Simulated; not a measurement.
# ZnS (F-43m): Si_S, q = 0, part 2 of 2

Aim: the structure, spin and electronic states of Si_S in ZnS (F-43m) with charge 0. The model is a cell of 54 host atoms with 1 S taken out and 1 Si put in.

Plane-wave PAW DFT, r2SCAN; relaxation and single points of a defect supercell.

So far: Starting point; Relaxing the atoms, r2SCAN.

**3. Single point**

Level of this step: plane-wave PAW DFT, r2SCAN; single point of a neutral defect supercell on the structure relaxed with r2SCAN; PAW set soft_1.

The relaxed structure is kept and the sampling changed to a 2×2×2 shifted mesh. This run also reports how far each state near the gap is spread.

The sampling is now a 2×2×2 shifted mesh.

Contents of q0.point/input.yaml:

```yaml
crystal:
  checkpoint: "../q0.relax_smeared.run"
  host: checkpoint
basis:
  ecutwfc: 500
  xc_grid: 2
hamiltonian:
  xc: r2scan
  pseudopotentials: { kind: paw, paw: { folder: soft_1 } }
kpoints:
  mp_grid: { grid: [2, 2, 2], shift: [0.5, 0.5, 0.5] }
scf:
  occupations: { method: fermi_dirac, width: 0.01 }
  max_iter: 100
output:
  forces: true
  eigenvalues: true
  charged_corrections:
    epsilon: 6.09
    static_epsilon: 9.21
    defect_position: [0.25, 0.583333, 0.583333]
  eigenstates: { localisation: true }
  populations: true
  band_densities: [{ bands: [v1, v1] }, { bands: [c1, c1] }]
  write_density: true
  write_potential: true
  volumetric_format: npy
checkpoint:
  read: "../q0.relax_smeared.run"
  write: "../q0.point.run"
  compress: false
  write_wavefunctions: false
  write_every: 100000
```

The run is started by

```
$ dft run input.yaml --threads 4 --pin off --max-ram 15073MiB --backend cpu --events-out ev --progress --plain --runs-dir out
```

Numbers of over 12 decimals in the logs are rounded to 6 here.

What it wrote:

```text
[...]
crystal.checkpoint: the structure is that of <dir>, a `relax` run, at its step 15: its result, under r2scan at a charge of 0 e; 54 atoms read, 0 with a starting moment; crystal.structure_sha256 for this input is
[...]
Crystal: 54 atoms, lattice volume = 1057.178 Å³
Basis set: ecut = 500 eV, 26813 PW (Γ), exchange–correlation on 180×180×180 points (8 copies of the dense FFT grid, shifted against one another)
Bands: 296, of which v1, the nominal top of the filled ones, is band 242 counted from 1 (241 counted from 0)
Symmetry: 1 space group operations
[...]
k-points: 4 of 8 (time reversal used)
[...]
Stability of the state it starts from, as read at its close in the unpolarized treatment: not read negative (Ritz values of 1 − χ₀K, real part plus size of imaginary part, from 0.99 to 1.3, by its mixing steps under no symmetry)
[...]
SCF iter   9: F=-114031.202428 eV  HF=-114031.202428 eV  |F-HF|=4.48e-9  |Δ(HF+E_count)|=   1.02e-8  Δρ=1.11e-6  dr2=1.54e-8  dr2_τ=3.02e-10  ethr=2.07e-11  ⟨swp⟩=23.0  Hψ=12376  notcnv=0
SCF 1 converged in 9 iterations: F = -114031.202428 eV  dr2 = 1.54e-8
[...]
SCF converged after 9 iterations
Free energy (F): -114031.202428 eV
[...]
Internal energy: -114031.202398 eV  (E = F + TS)
E sigma→0 (E₀):  -114031.202413 eV
Entropy (-TS):   -0.000030 eV (-0.001 meV/atom)
Fermi energy:    6.552976 eV
[...]
--- Forces (eV/Å), atoms counted from 1 ---
  atom   1  Zn     0.02314540     0.02075556     0.02010184
  atom   2  S     -0.03603935    -0.02612440    -0.02727836
  [... 7 atoms left out ...]
  atom  10  Si     0.00125775    -0.04427452    -0.05198695
  [... 6 atoms left out ...]
  atom  17  Zn     0.10139364     0.01325076     0.01520969
  [... 4 atoms left out ...]
  atom  22  S      0.02221650    -0.03246253    -0.01910073
  [... 3 atoms left out ...]
  atom  26  S      0.02573467    -0.02180477    -0.03303383
  [... 2 atoms left out ...]
  atom  29  Zn    -0.05822538     0.06428353     0.02692590
  [... 3 atoms left out ...]
  atom  33  Zn    -0.05574078     0.01000286     0.06840992
  [... 1 atom left out ...]
  atom  35  Zn     0.13827942     0.01110971     0.01955803
  [... 10 atoms left out ...]
  atom  46  S     -0.03958802     0.00298390     0.00345612
  [... 1 atom left out ...]
  atom  48  S     -0.04393550    -0.00125958    -0.04847098
  [... 3 atoms left out ...]
  atom  52  S     -0.04264487    -0.04898213    -0.00014914
  [... 2 atoms left out ...]
  max |Σ_I F_I| component: 3.91e-4 eV/Å
--- Band table (eV) ---
[...]
[... further k-points left out ...]
--- Löwdin populations: 54 sites ---
  site symbol       q [e]
     0     Zn     10.6759
     1      S      7.1349
  [... 7 atoms left out ...]
     9     Si      5.2117
  [... 6 atoms left out ...]
    16     Zn     10.7014
  [... 4 atoms left out ...]
    21      S      7.0988
  [... 3 atoms left out ...]
    25      S      7.1009
  [... 2 atoms left out ...]
    28     Zn     10.6991
  [... 3 atoms left out ...]
    32     Zn     10.6987
  [... 1 atom left out ...]
    34     Zn     10.6962
  [... 10 atoms left out ...]
    45      S      7.1007
  [... 1 atom left out ...]
    47      S      7.1005
  [... 3 atoms left out ...]
    51      S      7.1008
  [... 2 atoms left out ...]
  spilling = 0.010736 (of n_electrons = 484.000000)
--- Band densities, each state counted as filled ---
  window                                       electrons  max residual (eV)  cut levels
  bands: [v1, v1]                               2.000000             3.3e-9           0
  bands: [c1, c1]                               2.000000             2.1e-4           0
```

The job ended after 3.4 min (4 threads of Arm Neoverse V1, shared host; peak memory 7.1 GiB).

The column dr2 measures how far the density is from self-consistency, as an energy; F and HF (Harris–Foulkes) agree once it is small.

Under r2SCAN at a 2×2×2 shifted mesh the largest force component on this structure is 0.14 eV/Å, so it isn't at rest in these settings.

States next to the filling edge at the first k-point, on the run's own zero (eigenstates.tsv). The participation number counts the atoms that a state is spread over, of 54; bands count from 0.

```
spin  band  energy (eV)  occupation  participation  largest share on  share
both   236        5.032        2.00           36.4               S26   0.05
both   237        5.034        2.00           36.6               S38   0.06
both   238        5.385        2.00           35.1               S24   0.05
both   239        5.404        2.00           35.1               S24   0.05
both   240        6.231        2.00            6.1              Si10   0.33
both   241        6.473        2.00            6.7              Si10   0.31
both   242        7.085        0.00            4.5              Si10   0.43
both   243        8.778        0.00           50.6               Zn1   0.03
both   244        9.459        0.00           50.0              Zn11   0.03
both   245        9.580        0.00           35.4              Zn17   0.09
both   246        9.689        0.00           40.9              Zn41   0.05
```

Under r2SCAN at the first k-point of a 2×2×2 shifted mesh, the highest filled state is spread over 7 of 54 atoms, and the lowest empty one, 0.61 eV above it, is spread over 4 of 54 atoms.

Löwdin populations of the atoms near the centre, and their excess over far atoms of the same element, which can also hold differences between inequivalent host sites (the log counts sites from 0):

```
atom  distance from the centre (Å)  electrons  excess
Si10                          0.26      5.212       -
Zn29                          2.35     10.699   0.024
Zn33                          2.35     10.699   0.024
Zn35                          2.37     10.696   0.021
Zn17                          2.67     10.701   0.027
 S22                          3.76      7.099  -0.035
 S26                          3.78      7.101  -0.033
 S52                          3.78      7.101  -0.033
```

Smooth density of the highest filled band in the ac plane at fractional y = 0.583, through the centre, with atoms of S and Si within 0.45 Å of it.

Values in units of 1e-2 Å⁻³, 13 rows by 16 columns, each cell a mean:
```
0.0 0.0 0.2 1.0 1.8 0.6 0.1 0.0 0.0 0.1 0.1 0.0 0.0 0.2 0.2 0.0
0.1 0.0 0.1 1.3 1.9 0.5 0.0 0.0 0.0 0.1 0.1 0.0 0.0 0.0 0.1 0.3
0.1 0.1 0.2 0.3 0.5 0.4 0.1 0.0 0.0 0.0 0.1 0.0 0.0 0.0 0.0 0.1
0.1 0.2 0.8 2.3 3.0 1.5 0.3 0.1 0.1 0.1 0.1 0.1 0.0 0.0 0.0 0.0
0.1 0.4 0.9 2.9 7.7 6.5 1.9 0.2 1.0 0.3 0.8 0.2 0.1 0.2 0.2 0.2
0.2 0.3 1.4 3.3 3.2 5.2 2.7 0.4 1.1 0.8 1.5 0.7 0.1 0.3 0.3 0.4
0.1 0.1 0.6 3.6 8.1 5.9 1.7 0.3 0.1 0.4 0.1 0.3 0.1 0.1 0.1 0.0
0.0 0.0 0.1 0.6 2.8 4.2 1.9 0.2 0.0 0.0 0.0 0.0 0.0 0.0 0.0 0.0
0.0 0.0 0.3 1.1 0.8 0.9 0.7 0.1 0.8 0.4 0.0 0.0 0.0 0.0 0.0 0.0
0.0 0.0 0.2 0.9 1.7 0.6 0.1 0.2 1.0 0.4 0.3 0.1 0.0 0.0 0.0 0.1
0.0 0.0 0.2 1.5 2.0 0.4 0.1 0.0 0.1 0.4 1.3 0.4 0.1 0.0 0.0 0.1
0.0 0.0 0.1 0.3 0.7 0.5 0.1 0.0 0.0 0.1 0.4 0.3 0.1 0.0 0.0 0.0
0.0 0.0 0.3 1.1 0.9 0.3 0.1 0.0 0.0 0.0 0.1 0.1 0.1 0.1 0.1 0.0
```
Columns run along a (11.4 Å), rows up along c (11.4 Å). Atoms in or near the plane, at fractional coordinates: S at (0.25, 0.24), Si at (0.28, 0.57), S at (0.25, 0.92), S at (0.58, 0.25), S at (0.59, 0.58), S at (0.59, 0.92), S at (0.92, 0.25), S at (0.92, 0.58), S at (0.92, 0.92).

Smooth density of the lowest empty band in the ac plane at fractional y = 0.583, through the centre, with atoms of S and Si within 0.45 Å of it.

Values in Å⁻³, 13 rows by 16 columns, each cell a mean:
```
0.00 0.00 0.00 0.00 0.00 0.00 0.00 0.00 0.00 0.00 0.00 0.00 0.00 0.02 0.02 0.00
0.01 0.00 0.00 0.00 0.00 0.00 0.00 0.00 0.00 0.00 0.00 0.00 0.00 0.00 0.01 0.03
0.00 0.01 0.00 0.00 0.00 0.00 0.00 0.00 0.00 0.00 0.00 0.00 0.00 0.00 0.00 0.01
0.02 0.05 0.05 0.02 0.00 0.00 0.00 0.00 0.00 0.00 0.00 0.00 0.00 0.00 0.00 0.00
0.02 0.07 0.14 0.13 0.02 0.02 0.01 0.00 0.02 0.01 0.01 0.00 0.01 0.01 0.01 0.01
0.01 0.02 0.07 0.10 0.03 0.08 0.05 0.01 0.01 0.01 0.02 0.01 0.01 0.02 0.02 0.02
0.00 0.00 0.01 0.01 0.01 0.09 0.08 0.02 0.00 0.00 0.00 0.00 0.00 0.00 0.01 0.00
0.00 0.00 0.00 0.00 0.00 0.02 0.03 0.01 0.00 0.00 0.00 0.00 0.00 0.00 0.00 0.00
0.00 0.00 0.00 0.00 0.00 0.00 0.00 0.00 0.02 0.01 0.00 0.00 0.00 0.00 0.00 0.00
0.00 0.00 0.00 0.00 0.00 0.00 0.00 0.00 0.03 0.01 0.01 0.00 0.00 0.00 0.00 0.00
0.00 0.00 0.00 0.00 0.00 0.00 0.00 0.00 0.00 0.01 0.02 0.01 0.00 0.00 0.00 0.00
0.00 0.00 0.00 0.00 0.00 0.00 0.00 0.00 0.00 0.00 0.01 0.01 0.00 0.00 0.00 0.00
0.00 0.00 0.00 0.00 0.00 0.00 0.00 0.00 0.00 0.00 0.00 0.00 0.01 0.01 0.01 0.00
```
Columns run along a (11.4 Å), rows up along c (11.4 Å). Atoms in or near the plane, at fractional coordinates: S at (0.25, 0.24), Si at (0.28, 0.57), S at (0.25, 0.92), S at (0.58, 0.25), S at (0.59, 0.58), S at (0.59, 0.92), S at (0.92, 0.25), S at (0.92, 0.58), S at (0.92, 0.92).

Valence density in the ac plane at fractional y = 0.583, through the centre, with atoms of S and Si within 0.45 Å of it. It is the smooth field of the valence electrons, not physical close to the nuclei.

Ten even steps from '_' (0.0 e/Å³) to '@' (1.1 e/Å³), each cell a mean:
```
::::::::--##@@@@@@##==----::::==%%@@@@%%**--::::::::++@@@@@@%%++
==......::++@@**--%%##--......--##@@==++@@**::......==%%%%--##@@
**::______::++%%##%%@@==..____..--####**@@%%--..____..==%%##**@@
++::________..==##@@##==..________::++%%@@##--..______..--##@@%%
--..__________..::--==::..__________..--====::..________..::====
::..____________..::::::..____________..::--::..__________..::--
--::__________....::--++--..............::====--............::--
--::..____....::::--==++++--::--==++==----==++==::::--======----
::....____..::::--====----::::==%%@@@@%%**------::--++%%@@@@##==
--..______..::....::----::....::##@@==++@@**::......==@@%%==%%%%
++::________::::....::::..____..--##%%**@@%%--..____..++%%****@@
++::________..::------::..________::++%%@@##--..______..==##@@@@
--..__________..::--==--..__________..--====::..__________::====
::..____________..::--::..____________..::--::..____________..::
==--::..__........::----::..............::====::..............::
==++--::::--====--::------::::--==++==--::==++==::::--==++==--::
------::--##@@@@%%**--::::..::==%%@@@@%%++--::::::--**@@@@@@##==
--......::**@@**++@@**::..__..--%%%%--**@@++::......==@@##--%%%%
++::____..--##%%++%%%%==..____..==%%####@@**::______..++%%**##@@
++::________::++%%@@%%==..________::**%%%%**::________..==##@@%%
--..__________..--====--..__________..--==--::____________::--==
::::..__________..::--::..____________..::--::..____________..::
====::............::--++--..............::==++--..............::
==++==::::==++++==----++++--::::======--::==++==::::--======--::
```
Columns run along a (11.4 Å), rows up along c (11.4 Å). Atoms in or near the plane, at fractional coordinates: S at (0.25, 0.24), Si at (0.28, 0.57), S at (0.25, 0.92), S at (0.58, 0.25), S at (0.59, 0.58), S at (0.59, 0.92), S at (0.92, 0.25), S at (0.92, 0.58), S at (0.92, 0.92).

From the caveats of place-levels on the r2SCAN run of this state at a 2×2×2 shifted mesh, each cut to its opening words:

- charge 0: the far atoms show a dipole or second moment of the defect's charge, for which the correction takes or leaves out 0.073 eV: further moments aren't read, and [...]

**4. Summary of results**

| Quantity | Value |
| --- | --- |
| charge | 0 |
| total moment | none, the run has no spin polarisation |
| energy over the lowest state of this charge, uncorrected | 0.28 eV |
| energy gained in the first finished relaxation of this state as set up | 0.93 eV, from the randomly displaced start |
| largest displacement from the ideal sites | 0.33 Å |
| neighbours of Si10 | Zn 2.28, Zn 2.29, Zn 2.30, Zn 2.93, S 3.56, S 3.57 Å |
| move of Si10 off its site | 0.26 Å |
| highest filled state at the first k-point | spread over 7 of 54 atoms |
| lowest empty state at the first k-point | 0.61 eV above it, spread over 4 of 54 atoms |

In words: At charge 0 the cell relaxes by 0.93 eV from its start (a figure that depends in part on that start) in its first finished relaxation; after the last one (r2SCAN) atoms stand up to 0.33 Å from the ideal sites; at the first k-point the highest filled state is spread over 7 of 54 atoms and the lowest empty one lies 0.61 eV above it. place-levels (r2SCAN) holds charge 0 at 2 μB (lowest) and 0 μB (0.28 eV over the lowest), and puts (+1/0) at 0.66 eV and (0/−1) at 1.31 eV above the valence top, with a gap of 2.70 eV. Another run of this charge, with another spin or start, lies 0.28 eV lower under r2SCAN at a 2×2×2 shifted mesh, so this is not the ground state. The energy fell by 0.927 eV from the randomly displaced start; against the sites as typed, Zn17 ends farthest off, by 0.33 Å, once the mean shift is taken out. Fixed occupations did not converge here, and a width of 0.01 eV did. Limits: r2SCAN makes the gap too small and tends to spread out bound carriers; force components of up to 0.14 eV/Å remain in a run at the final settings.

[Logs are printed without paths, hosts, clocks, repeated set-up lines and the standing remarks that a program may print on its own settings, such as how far it seeks lower states.]

[Hosts, paths, dates, database ids (printed as entryN), source tags and the programs' standing remarks are cut or masked in the printed files.]

[A defect's name tells the site on which it was built; relaxed atoms can leave that site.]

[For some hosts the program warned that the k-mesh of the response run may be too coarse for force constants and the static dielectric constant; such warnings are not shown here.]
